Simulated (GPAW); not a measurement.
# Angle-resolved view of monolayer T-SnSe2, strain -4 %

How far below the vacuum do the levels of monolayer T-SnSe2, strain -4 % lie, and where along the normal do they sit? Spin–orbit coupling is left out of the bands unless a step names it.

Calculated with GPAW 26.7.0; DFT, PBEsol, PAW datasets of GPAW, plane waves, scalar-relativistic.

**1. Set-up**

The cell holds 3 atoms: 2 Se and 1 Sn. Its edges and angles: a = 3.659 Å, b = 3.659 Å, c = 18.056 Å, α = 90.0°, β = 90.0°, γ = 120.0°. It derives from SnSe2. How the cell was made: sheets cut from a layered crystal; 1 sheet; biaxial strain (%): -4. Regions: L1, 1 atom (1 Se); L2, 1 atom (1 Sn); L3, 1 atom (1 Se). Vacuum lies along c.

As a file:

```xyz
3
Lattice="3.6586 0.0000 0.0000 -1.8293 3.1684 0.0000 0.0000 0.0000 18.0557" Properties=species:S:1:pos:R:3
Se    0.0000    2.1123   10.5557
Sn    0.0000    0.0000    9.0279
Se    1.8293    1.0561    7.5000
```

**2. Relaxation**

The cut or typed positions aren't at rest, and spectra shift with geometry, so the relaxation comes first.

Contents of run.py:

```python
import json
import numpy as np
from ase import Atoms
from ase.parallel import paropen
from gpaw import GPAW, PW, FermiDirac, Mixer, MixerDif, setup_paths
from ase.constraints import FixAtoms
from ase.optimize import BFGS

setup_paths.insert(0, '.')
atoms = Atoms(['Se', 'Sn', 'Se'],
              cell=[[3.65856, 0.0, 0.0], [-1.82928, 3.168406, 0.0], [0.0, 0.0, 18.055728]],
              scaled_positions=[[0.333333, 0.666667, 0.584619], [0.0, 0.0, 0.5], [0.666667, 0.333333, 0.415381]],
              pbc=(True, True, True))
params = dict(mode=PW(420),
              xc='PBEsol',
              kpts={'size': (6, 6, 1), 'gamma': True},
              occupations=FermiDirac(0.02),
              nbands=-8,
              maxiter=200,
              txt='gs.txt',
              mixer=Mixer(0.05, 8, 80))
atoms.calc = calc = GPAW(**params)
opt = BFGS(atoms, trajectory='relax.traj', logfile='relax.log')
done = opt.run(fmax=0.03, steps=45)
atoms.get_potential_energy()
ef = calc.get_fermi_level()
nk, ns = len(calc.get_ibz_k_points()), calc.get_number_of_spins()
out = dict(free=atoms.get_potential_energy(force_consistent=True), ef=ef, nel=calc.get_number_of_electrons(), cell=atoms.cell[:], frac=atoms.get_scaled_positions(wrap=False),
           eig=[[calc.get_eigenvalues(k, s) for k in range(nk)] for s in range(ns)], forces=atoms.get_forces(apply_constraint=False), done=bool(done))
out['v'] = calc.get_electrostatic_potential().mean(axis=(0, 1))
with paropen('out.json', 'w') as f:
    json.dump(out, f, default=lambda a: a.tolist())
```

Command:

```
$ gpaw-setup -f PBEsol Se > setup.log
$ gpaw-setup -f PBEsol Sn > setup.log
$ OMP_NUM_THREADS=1 mpirun -n 2 gpaw python run.py > run.log
```

Numbers of over 12 decimals in the logs are rounded to 6 here.

What it wrote:

```text
__  _  _
 | _ |_)|_||  |
 |__||  | ||/\| - 26.7.0

units:  Angstrom and eV
cores:  2
OpenMP: True

Versions:

Paths:
        _gpaw.cpython-312-x86_64-linux-gnu.so

Git-hashes:

OMP_NUM_THREADS: 1

Environment variables:
  GPAW_CPUPY:          False
  GPAW_DEBUG:          False
  GPAW_MPI_BACKEND:    cgpaw
  GPAW_MPI_OPTIONS:    None
  GPAW_NO_C_EXTENSION: False
  GPAW_NO_GPU_MPI:     False
  GPAW_TRACE:          False
  GPAW_USE_GPUS:       False

Input parameters:
  mode=PW(ecut=420.0),
  kpts=MonkhorstPack(size=(6, 6, 1), gamma=True),
  maxiter=200,
  mixer=Pulay(name='pulay', nmaxold=8, beta=0.05, weight=80, sigma=0.015, g_ss=None),
  nbands=-8,
  occupations=Occupations(name='fermi-dirac', width=0.02, fixmagmom=False),
  xc=XC(name='PBEsol')

Diagonalizing LCAO Hamiltonian
Converting LCAO to pw mode

        Se

       Sn
            Se

Atoms  # Å, Bohr magnetons
|   | symbol |         x |        y |         z |    initial magnetic moments |
|---|--------|-----------|----------|-----------|-----------------------------|
| 0 |     Se | -0.000002 | 2.112272 | 10.555722 | ( 0.0000,  0.0000,  0.0000) |
| 1 |     Sn |  0.000000 | 0.000000 |  9.027864 | ( 0.0000,  0.0000,  0.0000) |
| 2 |     Se |  1.829282 | 1.056134 |  7.500006 | ( 0.0000,  0.0000,  0.0000) |

Unit cell  # Å
| periodic |         x |        y |         z |   lengths |     angles |
|----------|-----------|----------|-----------|-----------|------------|
|      yes |  3.658560 | 0.000000 |  0.000000 |  3.658560 |  90.000000 |
|      yes | -1.829280 | 3.168406 |  0.000000 |  3.658560 |  90.000000 |
|      yes |  0.000000 | 0.000000 | 18.055728 | 18.055728 | 119.999999 |

Number of symmetries: 2
Symmetry operations  # r_c * U_cc + t_c -> r_c
|   | kind |            matrix            |
|---|------|------------------------------|
| 0 |  E   |  1, 0, 0,  0, 1, 0,  0, 0, 1 |
| 1 |  i   | -1, 0, 0,  0,-1, 0,  0, 0,-1 |

BZ-sampling:
  Number of BZ points: 36
  Number of IBZ points: 20

  Monkhorst-Pack size: [6, 6, 1]
  Monkhorst-Pack shift: [0.083333, 0.083333, 0.0]

K-points  # in reciprocal-cell coordinates
|     |                                coordinates |     weight |
|-----|--------------------------------------------|------------|
|   0 | (  0.00000000,   0.00000000,   0.00000000) | 0.02777778 |
|   1 | (  0.00000000,   0.16666667,   0.00000000) | 0.05555556 |
|   2 | (  0.00000000,   0.33333333,   0.00000000) | 0.05555556 |
|   3 | (  0.00000000,   0.50000000,   0.00000000) | 0.02777778 |
|   4 | (  0.16666667,  -0.33333333,   0.00000000) | 0.05555556 |
|   5 | (  0.16666667,  -0.16666667,   0.00000000) | 0.05555556 |
|   6 | (  0.16666667,   0.00000000,   0.00000000) | 0.05555556 |
|   7 | (  0.16666667,   0.16666667,   0.00000000) | 0.05555556 |
|   8 | (  0.16666667,   0.33333333,   0.00000000) | 0.05555556 |
|   9 | (  0.16666667,   0.50000000,   0.00000000) | 0.05555556 |
| ... |                                            |            |
|  19 | (  0.50000000,   0.50000000,   0.00000000) | 0.02777778 |

Plane wave coefficients: 4124
Cutoff: 420.0 eV

Spin-components: 1 (collinear spins)
Bands:           21
Projectors:      16
Spin-degeneracy: 2
Datatype:        complex128

  Storage: CPU
  Wave functions: 27_343_680 bytes (13_671_840 per core)
  Projectors: 29_947_840 bytes (14_973_920 per core)

Parallelization:
  kpt:    2
  domain: 1
  band:   1

Density:
  Valence electrons: 26.0
  Components: 1
  Grid points: [18 18 90]
  Charge: 0.0  # |e|

Potential:
  Grid points: [18 18 90]

species:
  Se:
    name:    Selenium
    Z:       34.0
    valence: 6
    core:    28
    charge:  0.0  # [|e|]
    compensation charges:
      type: gauss
      rc: 0.27  # [Å]
      lmax: 2
    cutoffs:
      filter: 1.77  # [Å]
      core: 2.67  # [Å]
    projectors
    | kind |    occ | energy [eV] | rcut [Å] |
    |------|--------|-------------|----------|
    |   4s |  2.000 |     -17.281 |    0.847 |
    |   4p |  4.000 |      -6.511 |    1.005 |
    |    s |        |       9.930 |    0.847 |
    |    p |        |      20.700 |    1.005 |
    |    d |        |       0.000 |    0.847 |

    Using partial waves for Se as LCAO basis

  Sn:
    name:    Tin
    Z:       50.0
    valence: 14
    core:    36
    charge:  0.0  # [|e|]
    compensation charges:
      type: gauss
      rc: 0.38  # [Å]
      lmax: 2
    cutoffs:
      filter: 2.23  # [Å]
      core: 2.35  # [Å]
    projectors
    | kind |    occ | energy [eV] | rcut [Å] |
    |------|--------|-------------|----------|
    |   5s |  2.000 |     -10.584 |    1.201 |
    |   5p |  2.000 |      -3.711 |    1.270 |
    |   4d | 10.000 |     -25.798 |    1.185 |
    |    s |        |      16.628 |    1.201 |
    |    p |        |      23.501 |    1.270 |
    |    d |        |       1.413 |    1.185 |

    Using partial waves for Sn as LCAO basis

Reference energy: -300052.566556  # eV

eigensolver:
  PPCG
  Converge bands: occupied
  niter=2

density mixing:
  Pulay-Mixer
  Linear mixing parameters: 0.05
  Old densities: 8
  Fourier metric: weight=80, sigma=0.015

occupation numbers:
  Fermi-Dirac:
    width: 0.0200  # eV

poisson solver:
  ecut: 3360.0  # eV

xc functional:
  name: PBEsol with 2 nearest neighbor stencil

Initialization done in: 2.588 s

convergence criteria:
- Maximum [total energy] change in last 3 cyles: 0.0005 eV / valence electron
- Maximum integral of absolute [dens]ity change: 0.0001 electrons / valence electron
- Maximum integral of absolute [eigenst]ate change: 4e-08 eV^2 / valence electron
maximum number of iterations: 200

SCF iterations
|iter     |     time |      energy | eigst |  dens |
|---------|----------|-------------|-------|-------|
|iter:   1|          |  -13.037019 | +0.12 |       |
|iter:   2|          |  -12.996539 | -1.91 | -1.23 |
|iter:   3|          |  -12.813428 | -1.98 | -1.27 |
|iter:   4|          |  -12.804747 | -2.85 | -1.55 |
|iter:   5|          |  -12.795152 | -3.15 | -1.70 |
|iter:   6|          |  -12.793824c| -3.64 | -2.02 |
|iter:   7|          |  -12.793019c| -4.27 | -2.61 |
|iter:   8|          |  -12.793038c| -5.13 | -3.08 |
|iter:   9|          |  -12.793018c| -5.94 | -3.19 |
|iter:  10|          |  -12.793022c| -6.46 | -3.72 |
|iter:  11|          |  -12.793024c| -6.61 | -3.82 |
|iter:  12|          |  -12.793024c| -7.56c| -4.71c|

Converged in 12 steps
SCF loop duration: 14.936 s (1.245 s/step)
Energy contributions relative to reference atoms: (reference = -300052.566556)

Energy contributions:
  Kinetic:          41.102874
  Coulomb:         -35.903443
  Zero:             -0.156183
  External:          0.000000
  Xc:              -17.836272
  Entropy:          -0.000000
  Spinorbit:         0.000000
  ----------------------------
  Free energy:     -12.793024
  Extrapolated:    -12.793024

dipole moment: (-6.110644, -10.583945, 0.000145)  # |e|*Ang

Fermi level: -1.364
Eigenvalues  # (at kpt = [0.000, 0.000, 0.000])
| band index |      eig [eV] | occ [0-2] |
|------------|---------------|-----------|
|          0 |       -23.079 |     2.000 |
|        ... |               |           |
|          5 |       -16.365 |     2.000 |
|          6 |       -14.598 |     2.000 |
|          7 |        -7.677 |     2.000 |
|          8 |        -3.303 |     2.000 |
|          9 |        -2.399 |     2.000 |
|         10 |        -2.399 |     2.000 |
|         11 |        -1.903 |     2.000 |
|         12 |        -1.903 |     2.000 |
|         13 |         0.346 |     0.000 |
|         14 |         1.389 |     0.000 |
|         15 |         3.008 |     0.000 |
|         16 |         3.008 |     0.000 |
|         17 |         3.562 |     0.000 |
|         18 |         3.776 |     0.000 |
|         19 |         4.574 |     0.000 |
|         20 |         5.911 |     0.000 |

Gap: 0.884 eV
Transition (v -> c):
  (s=0, k=5, n=12, [0.17, -0.17, 0.00]) -> (s=0, k=16, n=13, [0.50, 0.00, 0.00])
Direct/indirect transitions are different
Direct gap: 1.293 eV
Transition at: (s=0, k=16, n=12, [0.50, 0.00, 0.00])

Forces  # eV/Ang
|        x |        y |        z |
|----------|----------|----------|
|  0.00002 |  0.00001 |  1.26137 |  # Se   0
|  0.00000 |  0.00000 |  0.00000 |  # Sn   1
| -0.00002 | -0.00001 | -1.26137 |  # Se   2

Force computation time: 0.102  # s

        Se

       Sn
            Se

Atoms  # Å, Bohr magnetons
|   | symbol |         x |        y |         z |    initial magnetic moments |
|---|--------|-----------|----------|-----------|-----------------------------|
| 0 |     Se | -0.000002 | 2.112272 | 10.573741 | ( 0.0000,  0.0000,  0.0000) |
| 1 |     Sn |  0.000000 | 0.000000 |  9.027864 | ( 0.0000,  0.0000,  0.0000) |
| 2 |     Se |  1.829282 | 1.056134 |  7.481987 | ( 0.0000,  0.0000,  0.0000) |

Unit cell  # Å
| periodic |         x |        y |         z |   lengths |     angles |
|----------|-----------|----------|-----------|-----------|------------|
|      yes |  3.658560 | 0.000000 |  0.000000 |  3.658560 |  90.000000 |
|      yes | -1.829280 | 3.168406 |  0.000000 |  3.658560 |  90.000000 |
|      yes |  0.000000 | 0.000000 | 18.055728 | 18.055728 | 119.999999 |

Initialization done in: 0.381 s

convergence criteria:
- Maximum [total energy] change in last 3 cyles: 0.0005 eV / valence electron
- Maximum integral of absolute [dens]ity change: 0.0001 electrons / valence electron
- Maximum integral of absolute [eigenst]ate change: 4e-08 eV^2 / valence electron
maximum number of iterations: 200

SCF iterations
|iter     |     time |      energy | eigst |  dens |
|---------|----------|-------------|-------|-------|
|iter:   1|          |  -12.849043 | -3.12 |       |
|iter:   2|          |  -12.845332 | -4.53 | -2.27 |
|iter:   3|          |  -12.836222c| -3.61 | -2.35 |
|iter:   4|          |  -12.834451c| -4.46 | -2.77 |
|iter:   5|          |  -12.834253c| -5.13 | -3.15 |
|iter:   6|          |  -12.834165c| -5.22 | -3.07 |
|iter:   7|          |  -12.834157c| -6.69 | -3.57 |
|iter:   8|          |  -12.834152c| -6.70 | -3.64 |
|iter:   9|          |  -12.834152c| -7.92c| -4.31c|

Converged in 9 steps
SCF loop duration: 11.889 s (1.321 s/step)
Energy contributions relative to reference atoms: (reference = -300052.566556)

Energy contributions:
  Kinetic:          38.921587
  Coulomb:         -34.103787
  Zero:             -0.156500
  External:          0.000000
  Xc:              -17.495452
  Entropy:          -0.000000
  Spinorbit:         0.000000
  ----------------------------
  Free energy:     -12.834152
  Extrapolated:    -12.834152

dipole moment: (-6.110604, -10.583877, 0.000454)  # |e|*Ang

Fermi level: -1.370
Eigenvalues  # (at kpt = [0.000, 0.000, 0.000])
| band index |      eig [eV] | occ [0-2] |
|------------|---------------|-----------|
|          0 |       -23.053 |     2.000 |
|        ... |               |           |
|          5 |       -16.278 |     2.000 |
|          6 |       -14.572 |     2.000 |
|          7 |        -7.718 |     2.000 |
|          8 |        -3.339 |     2.000 |
|          9 |        -2.331 |     2.000 |
|         10 |        -2.331 |     2.000 |
|         11 |        -1.849 |     2.000 |
|         12 |        -1.849 |     2.000 |
|         13 |         0.336 |     0.000 |
|         14 |         1.446 |     0.000 |
|         15 |         3.041 |     0.000 |
|         16 |         3.041 |     0.000 |
|         17 |         3.563 |     0.000 |
|         18 |         3.775 |     0.000 |
|         19 |         4.578 |     0.000 |
|         20 |         5.921 |     0.000 |

Gap: 0.838 eV
Transition (v -> c):
  (s=0, k=5, n=12, [0.17, -0.17, 0.00]) -> (s=0, k=16, n=13, [0.50, 0.00, 0.00])
Direct/indirect transitions are different
Direct gap: 1.260 eV
Transition at: (s=0, k=16, n=12, [0.50, 0.00, 0.00])

Forces  # eV/Ang
|        x |        y |        z |
|----------|----------|----------|
|  0.00001 | -0.00001 |  1.02941 |  # Se   0
|  0.00000 |  0.00000 |  0.00000 |  # Sn   1
| -0.00001 |  0.00001 | -1.02941 |  # Se   2

Force computation time: 0.097  # s

        Se

       Sn

            Se

Atoms  # Å, Bohr magnetons
|   | symbol |         x |        y |         z |    initial magnetic moments |
|---|--------|-----------|----------|-----------|-----------------------------|
| 0 |     Se | -0.000001 | 2.112271 | 10.653710 | ( 0.0000,  0.0000,  0.0000) |
| 1 |     Sn | -0.000000 | 0.000000 |  9.027864 | ( 0.0000,  0.0000,  0.0000) |
| 2 |     Se |  1.829281 | 1.056135 |  7.402018 | ( 0.0000,  0.0000,  0.0000) |

Unit cell  # Å
| periodic |         x |        y |         z |   lengths |     angles |
|----------|-----------|----------|-----------|-----------|------------|
|      yes |  3.658560 | 0.000000 |  0.000000 |  3.658560 |  90.000000 |
|      yes | -1.829280 | 3.168406 |  0.000000 |  3.658560 |  90.000000 |
|      yes |  0.000000 | 0.000000 | 18.055728 | 18.055728 | 119.999999 |

Initialization done in: 0.295 s

convergence criteria:
- Maximum [total energy] change in last 3 cyles: 0.0005 eV / valence electron
- Maximum integral of absolute [dens]ity change: 0.0001 electrons / valence electron
- Maximum integral of absolute [eigenst]ate change: 4e-08 eV^2 / valence electron
maximum number of iterations: 200

SCF iterations
|iter     |     time |      energy | eigst |  dens |
|---------|----------|-------------|-------|-------|
|iter:   1|          |  -13.244744 | -1.80 |       |
|iter:   2|          |  -13.160587 | -3.22 | -1.59 |
|iter:   3|          |  -12.966191 | -2.32 | -1.68 |
|iter:   4|          |  -12.934257 | -3.13 | -2.09 |
|iter:   5|          |  -12.923643 | -3.27 | -2.45 |
|iter:   6|          |  -12.919545 | -3.68 | -2.28 |
|iter:   7|          |  -12.919180c| -4.92 | -3.07 |
|iter:   8|          |  -12.919029c| -5.51 | -2.91 |
|iter:   9|          |  -12.919011c| -6.19 | -3.46 |
|iter:  10|          |  -12.919009c| -7.36 | -3.76 |
|iter:  11|          |  -12.919009c| -7.64c| -4.21c|

Converged in 11 steps
SCF loop duration: 14.389 s (1.308 s/step)
Energy contributions relative to reference atoms: (reference = -300052.566556)

Energy contributions:
  Kinetic:          30.473108
  Coulomb:         -27.183875
  Zero:             -0.142780
  External:          0.000000
  Xc:              -16.065461
  Entropy:          -0.000000
  Spinorbit:         0.000000
  ----------------------------
  Free energy:     -12.919009
  Extrapolated:    -12.919009

dipole moment: (-6.112222, -10.586680, 0.000270)  # |e|*Ang

Fermi level: -1.313
Eigenvalues  # (at kpt = [0.000, 0.000, 0.000])
| band index |      eig [eV] | occ [0-2] |
|------------|---------------|-----------|
|          0 |       -22.952 |     2.000 |
|        ... |               |           |
|          5 |       -15.908 |     2.000 |
|          6 |       -14.452 |     2.000 |
|          7 |        -7.894 |     2.000 |
|          8 |        -3.492 |     2.000 |
|          9 |        -2.042 |     2.000 |
|         10 |        -2.042 |     2.000 |
|         11 |        -1.619 |     2.000 |
|         12 |        -1.619 |     2.000 |
|         13 |         0.260 |     0.000 |
|         14 |         1.689 |     0.000 |
|         15 |         3.185 |     0.000 |
|         16 |         3.185 |     0.000 |
|         17 |         3.569 |     0.000 |
|         18 |         3.771 |     0.000 |
|         19 |         4.609 |     0.000 |
|         20 |         5.969 |     0.000 |

Gap: 0.603 eV
Transition (v -> c):
  (s=0, k=0, n=12, [0.00, 0.00, 0.00]) -> (s=0, k=19, n=13, [0.50, 0.50, 0.00])
Direct/indirect transitions are different
Direct gap: 1.091 eV
Transition at: (s=0, k=19, n=12, [0.50, 0.50, 0.00])

Forces  # eV/Ang
|        x |        y |        z |
|----------|----------|----------|
|  0.00000 | -0.00000 |  0.05590 |  # Se   0
|  0.00000 |  0.00000 |  0.00000 |  # Sn   1
| -0.00000 |  0.00000 | -0.05590 |  # Se   2

Force computation time: 0.098  # s

        Se

       Sn

            Se

Atoms  # Å, Bohr magnetons
|   | symbol |         x |        y |         z |    initial magnetic moments |
|---|--------|-----------|----------|-----------|-----------------------------|
| 0 |     Se | -0.000001 | 2.112271 | 10.658302 | ( 0.0000,  0.0000,  0.0000) |
| 1 |     Sn | -0.000000 | 0.000000 |  9.027864 | ( 0.0000,  0.0000,  0.0000) |
| 2 |     Se |  1.829281 | 1.056135 |  7.397426 | ( 0.0000,  0.0000,  0.0000) |

Unit cell  # Å
| periodic |         x |        y |         z |   lengths |     angles |
|----------|-----------|----------|-----------|-----------|------------|
|      yes |  3.658560 | 0.000000 |  0.000000 |  3.658560 |  90.000000 |
|      yes | -1.829280 | 3.168406 |  0.000000 |  3.658560 |  90.000000 |
|      yes |  0.000000 | 0.000000 | 18.055728 | 18.055728 | 119.999999 |

Initialization done in: 0.300 s

convergence criteria:
- Maximum [total energy] change in last 3 cyles: 0.0005 eV / valence electron
- Maximum integral of absolute [dens]ity change: 0.0001 electrons / valence electron
- Maximum integral of absolute [eigenst]ate change: 4e-08 eV^2 / valence electron
maximum number of iterations: 200

SCF iterations
|iter     |     time |      energy | eigst |  dens |
|---------|----------|-------------|-------|-------|
|iter:   1|          |  -12.920390c| -4.32 |       |
|iter:   2|          |  -12.920098c| -5.67 | -2.82 |
|iter:   3|          |  -12.919444c| -4.76 | -2.91 |
|iter:   4|          |  -12.919300c| -5.54 | -3.34 |
|iter:   5|          |  -12.919292c| -6.46 | -3.64 |
|iter:   6|          |  -12.919284c| -6.45 | -3.63 |
|iter:   7|          |  -12.919284c| -8.27c| -4.15c|

Converged in 7 steps
SCF loop duration: 9.110 s (1.301 s/step)
Energy contributions relative to reference atoms: (reference = -300052.566556)

Energy contributions:
  Kinetic:          30.046126
  Coulomb:         -26.836406
  Zero:             -0.142018
  External:          0.000000
  Xc:              -15.986985
  Entropy:          -0.000000
  Spinorbit:         0.000000
  ----------------------------
  Free energy:     -12.919284
  Extrapolated:    -12.919284

dipole moment: (-6.112248, -10.586725, 0.001304)  # |e|*Ang

Fermi level: -1.310
Eigenvalues  # (at kpt = [0.000, 0.000, 0.000])
| band index |      eig [eV] | occ [0-2] |
|------------|---------------|-----------|
|          0 |       -22.947 |     2.000 |
|        ... |               |           |
|          5 |       -15.888 |     2.000 |
|          6 |       -14.446 |     2.000 |
|          7 |        -7.905 |     2.000 |
|          8 |        -3.502 |     2.000 |
|          9 |        -2.026 |     2.000 |
|         10 |        -2.026 |     2.000 |
|         11 |        -1.607 |     2.000 |
|         12 |        -1.607 |     2.000 |
|         13 |         0.254 |     0.000 |
|         14 |         1.702 |     0.000 |
|         15 |         3.193 |     0.000 |
|         16 |         3.193 |     0.000 |
|         17 |         3.570 |     0.000 |
|         18 |         3.772 |     0.000 |
|         19 |         4.611 |     0.000 |
|         20 |         5.972 |     0.000 |

Gap: 0.586 eV
Transition (v -> c):
  (s=0, k=0, n=12, [0.00, 0.00, 0.00]) -> (s=0, k=19, n=13, [0.50, 0.50, 0.00])
Direct/indirect transitions are different
Direct gap: 1.080 eV
Transition at: (s=0, k=19, n=12, [0.50, 0.50, 0.00])

Forces  # eV/Ang
|        x |        y |        z |
|----------|----------|----------|
|  0.00000 | -0.00000 |  0.02401 |  # Se   0
|  0.00000 |  0.00000 |  0.00000 |  # Sn   1
| -0.00000 |  0.00000 | -0.02401 |  # Se   2

Force computation time: 0.119  # s
```

It took 56 s on 2 MPI ranks of Intel Xeon at 2.80GHz (Skylake/Cascade Lake), shared host; 1.8 min of CPU time.

[end of part 1 of 2]

[Logs are printed without paths, hosts, clocks, repeated set-up lines and the standing remarks that a program may print on its own settings, such as how far it seeks lower states.]

[Hosts, paths, dates, database ids (printed as entryN), source tags and the programs' standing remarks are cut or masked in the printed files.]

[Maps of the electrostatic potential energy from the unnamed code leave out the sawtooth potential of an applied field or a dipole correction, so their vacuum need not be flat; work functions include it.]
